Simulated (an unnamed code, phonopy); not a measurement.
Entries from a set of simulations; values are calculated unless marked as measured.

## How KCl (Sylvite, Fm-3m) expands on warming

It takes space group Fm-3m (No. 225, cubic). The conventional cell has a = 6.293 Å, b = 6.293 Å, c = 6.293 Å, α = 90.00°, β = 90.00°, γ = 90.00°. Nearest to K lie 6 Cl at 3.15 Å. Cl has 6 K at 3.15 Å nearest. Farther neighbours and most contacts between anions are not listed.

- method: DFT r2SCAN, scalar-relativistic, plane waves, PAW
- program: the unnamed code and phonopy 4.10.0
- settings of one run: cutoff 580 eV, 8×8×8 k-mesh, fixed occupations, search for lower states off, highest temperature 800 K, menu sort level, 4×4×4 q-mesh, PAW set soft 2
- cost: 4 runs, 48 min in all on 8 threads of Arm Neoverse V2, shared host (the runs of this entry)
- notes: The program’s warnings: thermal expansion settings. Between 298.15 and 800 K the bulk modulus falls by 63 % and the Grüneisen parameter grows; in this range the quasi-harmonic approximation, which lacks anharmonicity at fixed volume, tends to overshoot.
- settings of these figures: r2SCAN, 580 eV, k 8×8×8, q 4×4×4
- volume expansion coefficient at 298 K: 130.2 1e-6/K
- C_P at 298 K: 25.84 J/mol-atom/K
- entropy at 298 K: 42.31 J/mol-atom/K
- isothermal bulk modulus at 298 K: 15.50 GPa
- Grüneisen parameter at 298 K: 1.615
- volume at 298 K: 32.31 Å³/atom
- principal linear expansion coefficients at 298 K: 43.41, 43.41, 43.41 1e-6/K

Near room temperature KCl (Sylvite) expands by 130 × 10⁻⁶/K in volume by r2SCAN, with C_P = 25.8 J/(mol K) per mole of atoms and B_T = 15.5 GPa. At some temperatures (first at 800 K) the program's own estimate of the fit error is large against the linear coefficients, so those rows are unreliable.

[Hosts, paths, dates, database ids (printed as entryN), source tags and the programs' standing remarks are cut or masked in the printed files.]

[A step with changed settings may run another functional than the one named; its input shows which.]
